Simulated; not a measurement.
# InP under biaxial strain, [001] free

How do the gap, the valleys and the masses of InP change in a film strained to its substrate, grown along [001]? The cell was relaxed beforehand at this level; its volume lies 2.3 % over that of the starting entry.

Program: an electronic-structure code. Level of theory: DFT r2SCAN, spin-orbit coupling, plane waves, PAW; PAW set soft_1. Results are calculated unless marked as measured.

This is a report of a sequence of runs, with most program output left out.

The database entry behind the starting cell differs from later determinations by our own check (0.1 to 0.3 % short, probably kX units), so it need not match the best structure at ambient conditions.

### Step 1. The starting structure

The structure is cubic, space group F-43m (No. 216). The conventional cell has a = 5.906 Å, b = 5.906 Å, c = 5.906 Å, α = 90.00°, β = 90.00°, γ = 90.00°. Nearest to In lie 4 P at 2.56 Å. P has 4 In at 2.56 Å nearest. Farther neighbours are not listed.

### Step 2. Tighter thresholds

The runs that follow take small differences, which need a base closer to rest than an ordinary relaxation gives.

Input file input.yaml:

```yaml
crystal:
  lattice:
    - [0.0, 2.9529188063, 2.9529188063]
    - [2.9529188063, 0.0, 2.9529188063]
    - [2.9529188063, 2.9529188063, 0.0]
  atoms:
    - { symbol: In, position: [0.0, 0.0, 0.0] }
    - { symbol: P, position: [0.75, 0.75, 0.75] }
kpoints:
  mp_grid: { grid: [6, 6, 6] }
hamiltonian:
  xc: r2scan
  pseudopotentials: { kind: paw_fr, paw: { folder: soft_1 } }
scf:
  occupations: { method: fixed }
output:
  forces: true
  stress: true
  eigenvalues: true
magnetization:
  noncollinear: true
  spin_orbit: true
relax:
  adjacent_minimum: "off"
  f_tol: 0.001
  max_steps: 60
  cell: { stress_tol: 0.01 }
```

Run with:

```
dft run input.yaml --threads 4 --pin off --max-ram 16384MiB --backend cpu --events-out ev --progress --plain --runs-dir out
```

Elapsed: 9.4 s, on 4 threads of Arm Neoverse V2, shared host; peak memory 0.66 GiB.

Little changed from the start: no atom moved by 0.005 Å and no cell edge by 0.1 %.

Numbers from this step:

```yaml
free_energy: -6361.9253 eV
pressure: 0.002806 GPa
energy_per_atom: -3180.9626 eV
volume_per_atom: 25.74 Å³/atom
vbm_k: 0, 0, 0
cbm_k: 0, 0, 0
gap_on_the_ground_state_mesh: 1.001 eV
direct_gap_on_the_ground_state_mesh: 1.001 eV
```

### Step 3. Cell, strain +0 %

A self-consistent run at this geometry gives its density, potential and energy.

The unstrained member of the series.

input.yaml, the sections that differ from step 2:

```yaml
crystal:
  lattice:
    - [0.0, 2.9527121658, 2.9527121658]
    - [2.9527121658, 0.0, 2.9527121658]
    - [2.9527121658, 2.9527121658, 0.0]
  atoms:
    - { symbol: In, position: [0.0, 0.0, 0.0] }
    - { symbol: P, position: [0.75, 0.75, 0.75] }
scf:
  occupations: { method: gaussian, width: 0.02 }
# kpoints, hamiltonian, output, magnetization: as in step 2
# relax: removed
```

Elapsed: 3.3 s, on 4 threads; peak memory 0.65 GiB; 12 s of CPU time.

The pressure is 0.00 GPa.

The run ends at a pressure of 0.00 GPa.

### Step 4. Band edges, strain +0 %

The curvature is taken from levels at small steps around each extremum, in 13 directions and at two step lengths.

input.yaml, the sections that differ from step 3:

```yaml
scf:
  occupations: { method: gaussian, width: 0.01 }
  n_extra_bands: 16
output:
  eigenvalues: true
  eigenstates:
    kpoints:
      - [0.0, 0.0, 0.0]
      - [0.0, 0.00375951, 0.00375951]
      - [0.00375951, 0.0, 0.00375951]
      - [0.00375951, 0.00375951, 0.0]
      - [0.002658375, 0.002658375, 0.00531675]
      - [-0.002658375, 0.002658375, 0.0]
      - [0.002658375, 0.00531675, 0.002658375]
      - [-0.002658375, 0.0, 0.002658375]
      [... 151 more points cut here ...]
checkpoint:
  read: start.run
  write: ck
  compress: false
  write_wavefunctions: false
  write_every: 100000
# crystal, kpoints, hamiltonian, magnetization: as in step 3
```

Run time: 21 s. Hardware: 4 threads; peak memory 0.77 GiB; 81 s of CPU time.

Principal masses from central differences at 0.008 and 0.03 1/Å; none where several bands meet, where no mass tensor could be fitted or where the gap at the point is too small for a parabola. Band extrema:

```
      band  point  k1  k2    k3  valleys in the zone  degeneracy  E - E_VBM (eV)  direct gap there (eV)  m1 (m_e)  m2 (m_e)  m3 (m_e)  DOS mass of one valley (m_e)  conductivity mass (m_e)  non-parabolicity (1/eV)
conduction      Γ   0   0     0                    1           2           1.001                  1.001    0.0734    0.0734    0.0734                        0.0734                   0.0734                      1.1
conduction      L   0   0  -0.5                    4           2           1.766                  2.721     0.145     0.145      2.07                         0.352                     0.21                        -
   valence      Γ   0   0     0                    1           4               0                  1.001         -         -         -                             -                        -                        -
```

The gap is 1.001 eV.

### Step 5. Cell, strain -0.5 %

The strain in the plane is imposed. The free axis is adjusted in a few runs until its stress vanishes, with the ions relaxed where symmetry leaves them free; the last run is shown.

The cell differs from the one that the last finished run ended in (c 4.176 → 4.155 Å, γ 60.0 → 59.7°; other edges change by under 0.2 %).

input.yaml, the sections that differ from step 4:

```yaml
crystal:
  lattice:
    - [0.0, 2.937948605, 2.9688076699]
    - [2.937948605, 0.0, 2.9688076699]
    - [2.937948605, 2.937948605, 0.0]
  atoms:
    - { symbol: In, position: [0.0, 0.0, 0.0] }
    - { symbol: P, position: [0.75, 0.75, 0.75] }
scf:
  occupations: { method: gaussian, width: 0.02 }
output:
  forces: true
  stress: true
  eigenvalues: true
# kpoints, hamiltonian, magnetization: as in step 4
# checkpoint: removed
```

The job ended after 4.5 s (4 threads; peak memory 0.72 GiB).

With a free strain of +0.55 %, built into this cell, the stress on the free axis is gone.

### Step 6. Band edges, strain -0.5 %

input.yaml, the sections that differ from step 5:

```yaml
scf:
  occupations: { method: gaussian, width: 0.01 }
  n_extra_bands: 16
output:
  eigenvalues: true
  eigenstates:
    kpoints:
      - [0.0, 0.0, 0.0]
      - [0.0, 0.003740712, 0.003740712]
      - [0.003740712, 0.0, 0.003740712]
      - [0.003780003, 0.003780003, 0.0]
      - [0.002645083, 0.002645083, 0.005290166]
      - [-0.002645083, 0.002645083, 0.0]
      - [0.002672866, 0.005317949, 0.002645083]
      - [-0.002672866, -2.7783e-05, 0.002645083]
      [... 98 more points cut here ...]
checkpoint:
  read: start.run
  write: ck
  compress: false
  write_wavefunctions: false
  write_every: 100000
# crystal, kpoints, hamiltonian, magnetization: as in step 5
```

Elapsed: 17 s, on 4 threads; peak memory 0.72 GiB.

Principal masses from central differences at 0.008 and 0.03 1/Å; none where several bands meet, where no mass tensor could be fitted or where the gap at the point is too small for a parabola; none for the valence maximum, since another band lies close below it and the curvature changes within a few kT or between the two step lengths. Band extrema:

| band | point | k1 | k2 | k3 | valleys in the zone | degeneracy | E - E_VBM (eV) | direct gap there (eV) | m1 (m_e) | m2 (m_e) | m3 (m_e) | DOS mass of one valley (m_e) | conductivity mass (m_e) | non-parabolicity (1/eV) |
| --- | --- | --- | --- | --- | --- | --- | --- | --- | --- | --- | --- | --- | --- | --- |
| conduction | Γ | 0 | 0 | 0 | 1 | 2 | 1.01 | 1.01 | 0.0744 | 0.0744 | 0.0762 | 0.075 | 0.075 | 1 |
| valence | Γ | 0 | 0 | 0 | 1 | 2 | 0 | 1.01 | - | - | - | - | - | - |

The gap is 1.010 eV, +10 meV against the first member of the series.

### Step 7. Cell, strain +0.5 %

The cell differs from the one that the last finished run ended in (c 4.155 → 4.197 Å, α 60.2 → 59.8°, β 60.2 → 59.8°, γ 59.7 → 60.3°; other edges change by under 0.2 %).

input.yaml, the sections that differ from step 6:

```yaml
crystal:
  lattice:
    - [0.0, 2.9674757267, 2.9366166617]
    - [2.9674757267, 0.0, 2.9366166617]
    - [2.9674757267, 2.9674757267, 0.0]
  atoms:
    - { symbol: In, position: [0.0, 0.0, 0.0] }
    - { symbol: P, position: [0.75, 0.75, 0.75] }
scf:
  occupations: { method: gaussian, width: 0.02 }
output:
  forces: true
  stress: true
  eigenvalues: true
# kpoints, hamiltonian, magnetization: as in step 6
# checkpoint: removed
```

Wall time 4.4 s (4 threads); peak memory 0.71 GiB.

With a free strain of -0.55 %, built into this cell, the stress on the free axis is gone.

### Step 8. Band edges, strain +0.5 %

input.yaml, the sections that differ from step 7:

```yaml
scf:
  occupations: { method: gaussian, width: 0.01 }
  n_extra_bands: 16
output:
  eigenvalues: true
  eigenstates:
    kpoints:
      - [0.0, 0.0, 0.0]
      - [0.0, 0.003778307, 0.003778307]
      - [0.003778307, 0.0, 0.003778307]
      - [0.003739016, 0.003739016, 0.0]
      - [0.002671667, 0.002671667, 0.005343334]
      - [-0.002671667, 0.002671667, 0.0]
      - [0.002643884, 0.005315551, 0.002671667]
      - [-0.002643884, 2.7783e-05, 0.002671667]
      [... 98 more points cut here ...]
checkpoint:
  read: start.run
  write: ck
  compress: false
  write_wavefunctions: false
  write_every: 100000
# crystal, kpoints, hamiltonian, magnetization: as in step 7
```

Wall time 17 s (4 threads); peak memory 0.73 GiB.

Principal masses from central differences at 0.008 and 0.03 1/Å; none where several bands meet, where no mass tensor could be fitted or where the gap at the point is too small for a parabola; none for the valence maximum, since another band lies close below it and the curvature changes within a few kT or between the two step lengths. Band extrema:

| band | point | k1 | k2 | k3 | valleys in the zone | degeneracy | E - E_VBM (eV) | direct gap there (eV) | m1 (m_e) | m2 (m_e) | m3 (m_e) | DOS mass of one valley (m_e) | conductivity mass (m_e) | non-parabolicity (1/eV) |
| --- | --- | --- | --- | --- | --- | --- | --- | --- | --- | --- | --- | --- | --- | --- |
| conduction | Γ | 0 | 0 | 0 | 1 | 2 | 0.9529 | 0.9529 | 0.0704 | 0.0723 | 0.0723 | 0.0717 | 0.0717 | 1.1 |
| valence | Γ | 0 | 0 | 0 | 1 | 2 | 0 | 0.9529 | - | - | - | - | - | - |

The gap is 0.953 eV, -48 meV against the first member of the series.

### Step 9. Cell, strain -1 %

The cell differs from the one that the last finished run ended in (c 4.197 → 4.134 Å, α 59.8 → 60.3°, β 59.8 → 60.3°, γ 60.3 → 59.3°; other edges change by under 0.2 %).

input.yaml, the sections that differ from step 8:

```yaml
crystal:
  lattice:
    - [0.0, 2.9231850442, 2.984903174]
    - [2.9231850442, 0.0, 2.984903174]
    - [2.9231850442, 2.9231850442, 0.0]
  atoms:
    - { symbol: In, position: [0.0, 0.0, 0.0] }
    - { symbol: P, position: [0.75, 0.75, 0.75] }
scf:
  occupations: { method: gaussian, width: 0.02 }
output:
  forces: true
  stress: true
  eigenvalues: true
# kpoints, hamiltonian, magnetization: as in step 8
# checkpoint: removed
```

Wall time 4.4 s (4 threads); peak memory 0.71 GiB.

With a free strain of +1.09 %, built into this cell, the stress on the free axis is gone.

### Step 10. Band edges, strain -1 %

input.yaml, the sections that differ from step 9:

```yaml
scf:
  occupations: { method: gaussian, width: 0.01 }
  n_extra_bands: 16
output:
  eigenvalues: true
  eigenstates:
    kpoints:
      - [0.0, 0.0, 0.0]
      - [0.0, 0.003721915, 0.003721915]
      - [0.003721915, 0.0, 0.003721915]
      - [0.003800497, 0.003800497, 0.0]
      - [0.002631791, 0.002631791, 0.005263582]
      - [-0.002631791, 0.002631791, 0.0]
      - [0.002687357, 0.005319148, 0.002631791]
      - [-0.002687357, -5.5566e-05, 0.002631791]
      [... 98 more points cut here ...]
checkpoint:
  read: start.run
  write: ck
  compress: false
  write_wavefunctions: false
  write_every: 100000
# crystal, kpoints, hamiltonian, magnetization: as in step 9
```

Wall time 16 s (4 threads); peak memory 0.72 GiB.

Principal masses from central differences at 0.008 and 0.03 1/Å; none where several bands meet, where no mass tensor could be fitted or where the gap at the point is too small for a parabola; none for the valence maximum, since another band lies close below it and the curvature changes within a few kT or between the two step lengths. Band extrema:

```csv
band,point,k1,k2,k3,valleys in the zone,degeneracy,E - E_VBM (eV),direct gap there (eV),m1 (m_e),m2 (m_e),m3 (m_e),DOS mass of one valley (m_e),conductivity mass (m_e),non-parabolicity (1/eV)
conduction,Γ,0,0,0,1,2,1.018,1.018,0.0752,0.0752,0.0789,0.0765,0.0764,1
valence,Γ,0,0,0,1,2,0,1.018,-,-,-,-,-,-
```

The gap is 1.018 eV, +18 meV against the first member of the series.

### Step 11. Cell, strain +1 %

The cell differs from the one that the last finished run ended in (c 4.134 → 4.218 Å, α 60.3 → 59.7°, β 60.3 → 59.7°, γ 59.3 → 60.7°; other edges change by under 0.2 %).

input.yaml, the sections that differ from step 10:

```yaml
crystal:
  lattice:
    - [0.0, 2.9822392875, 2.9205211576]
    - [2.9822392875, 0.0, 2.9205211576]
    - [2.9822392875, 2.9822392875, 0.0]
  atoms:
    - { symbol: In, position: [0.0, 0.0, 0.0] }
    - { symbol: P, position: [0.75, 0.75, 0.75] }
scf:
  occupations: { method: gaussian, width: 0.02 }
output:
  forces: true
  stress: true
  eigenvalues: true
# kpoints, hamiltonian, magnetization: as in step 10
# checkpoint: removed
```

It took 4.3 s on 4 threads; peak memory 0.72 GiB.

With a free strain of -1.09 %, built into this cell, the stress on the free axis is gone.

### Step 12. Band edges, strain +1 %

input.yaml, the sections that differ from step 11:

```yaml
scf:
  occupations: { method: gaussian, width: 0.01 }
  n_extra_bands: 16
output:
  eigenvalues: true
  eigenstates:
    kpoints:
      - [0.0, 0.0, 0.0]
      - [0.0, 0.003797105, 0.003797105]
      - [0.003797105, 0.0, 0.003797105]
      - [0.003718523, 0.003718523, 0.0]
      - [0.002684959, 0.002684959, 0.005369917]
      - [-0.002684959, 0.002684959, 0.0]
      - [0.002629393, 0.005314352, 0.002684959]
      - [-0.002629393, 5.5566e-05, 0.002684959]
      [... 98 more points cut here ...]
checkpoint:
  read: start.run
  write: ck
  compress: false
  write_wavefunctions: false
  write_every: 100000
# crystal, kpoints, hamiltonian, magnetization: as in step 11
```

Run time: 16 s. Hardware: 4 threads; peak memory 0.72 GiB.

Principal masses from central differences at 0.008 and 0.03 1/Å; none where several bands meet, where no mass tensor could be fitted or where the gap at the point is too small for a parabola; none for the valence maximum, since another band lies close below it and the curvature changes within a few kT or between the two step lengths. Band extrema:

```csv
band,point,k1,k2,k3,valleys in the zone,degeneracy,E - E_VBM (eV),direct gap there (eV),m1 (m_e),m2 (m_e),m3 (m_e),DOS mass of one valley (m_e),conductivity mass (m_e),non-parabolicity (1/eV)
conduction,Γ,0,0,0,1,2,0.8995,0.8995,0.0674,0.0712,0.0712,0.0699,0.0699,1.1
valence,Γ,0,0,0,1,2,0,0.8995,-,-,-,-,-,-
```

The gap is 0.899 eV, -101 meV against the first member of the series.

### Step 13. Cell, strain -1.5 %

The cell differs from the one that the last finished run ended in (c 4.218 → 4.113 Å, α 59.7 → 60.5°, β 59.7 → 60.5°, γ 60.7 → 59.0°; other edges change by under 0.2 %).

input.yaml, the sections that differ from step 12:

```yaml
crystal:
  lattice:
    - [0.0, 2.9084214833, 3.0009986781]
    - [2.9084214833, 0.0, 3.0009986781]
    - [2.9084214833, 2.9084214833, 0.0]
  atoms:
    - { symbol: In, position: [0.0, 0.0, 0.0] }
    - { symbol: P, position: [0.75, 0.75, 0.75] }
scf:
  occupations: { method: gaussian, width: 0.02 }
output:
  forces: true
  stress: true
  eigenvalues: true
# kpoints, hamiltonian, magnetization: as in step 12
# checkpoint: removed
```

Wall time 5.4 s (4 threads); peak memory 0.71 GiB; 20 s of CPU time.

With a free strain of +1.64 %, built into this cell, the stress on the free axis is gone.

### Step 14. Band edges, strain -1.5 %

input.yaml, the sections that differ from step 13:

```yaml
scf:
  occupations: { method: gaussian, width: 0.01 }
  n_extra_bands: 16
output:
  eigenvalues: true
  eigenstates:
    kpoints:
      - [0.0, 0.0, 0.0]
      - [0.0, 0.003703117, 0.003703117]
      - [0.003703117, 0.0, 0.003703117]
      - [0.00382099, 0.00382099, 0.0]
      - [0.002618499, 0.002618499, 0.005236999]
      - [-0.002618499, 0.002618499, 0.0]
      - [0.002701848, 0.005320347, 0.002618499]
      - [-0.002701848, -8.3349e-05, 0.002618499]
      [... 98 more points cut here ...]
checkpoint:
  read: start.run
  write: ck
  compress: false
  write_wavefunctions: false
  write_every: 100000
# crystal, kpoints, hamiltonian, magnetization: as in step 13
```

Elapsed: 16 s, on 4 threads; peak memory 0.71 GiB; 64 s of CPU time.

Principal masses from central differences at 0.008 and 0.03 1/Å; none where several bands meet, where no mass tensor could be fitted or where the gap at the point is too small for a parabola; none for the valence maximum, since another band lies close below it and the curvature changes within a few kT or between the two step lengths. Band extrema:

```
      band  point  k1  k2  k3  valleys in the zone  degeneracy  E - E_VBM (eV)  direct gap there (eV)  m1 (m_e)  m2 (m_e)  m3 (m_e)  DOS mass of one valley (m_e)  conductivity mass (m_e)  non-parabolicity (1/eV)
conduction      Γ   0   0   0                    1           2           1.025                  1.025    0.0761    0.0761    0.0816                        0.0779                   0.0778                        1
   valence      Γ   0   0   0                    1           2               0                  1.025         -         -         -                             -                        -                        -
```

The gap is 1.025 eV, +25 meV against the first member of the series.

### Step 15. Cell, strain +1.5 %

The cell differs from the one that the last finished run ended in (c 4.113 → 4.238 Å, α 60.5 → 59.5°, β 60.5 → 59.5°, γ 59.0 → 61.0°; other edges change by under 0.2 %).

input.yaml, the sections that differ from step 14:

```yaml
crystal:
  lattice:
    - [0.0, 2.9970028483, 2.9044256535]
    - [2.9970028483, 0.0, 2.9044256535]
    - [2.9970028483, 2.9970028483, 0.0]
  atoms:
    - { symbol: In, position: [0.0, 0.0, 0.0] }
    - { symbol: P, position: [0.75, 0.75, 0.75] }
scf:
  occupations: { method: gaussian, width: 0.02 }
output:
  forces: true
  stress: true
  eigenvalues: true
# kpoints, hamiltonian, magnetization: as in step 14
# checkpoint: removed
```

Elapsed: 4.3 s, on 4 threads; peak memory 0.71 GiB.

With a free strain of -1.64 %, built into this cell, the stress on the free axis is gone.

(Part 1 of 2 ends here.)

[Launcher and loader lines and one remark on files are left out of these logs.]

[Logs are printed without paths, hosts, clocks, repeated set-up lines and the standing remarks that a program may print on its own settings, such as how far it seeks lower states.]

[Hosts, paths, dates, database ids (printed as entryN), source tags and the programs' standing remarks are cut or masked in the printed files.]
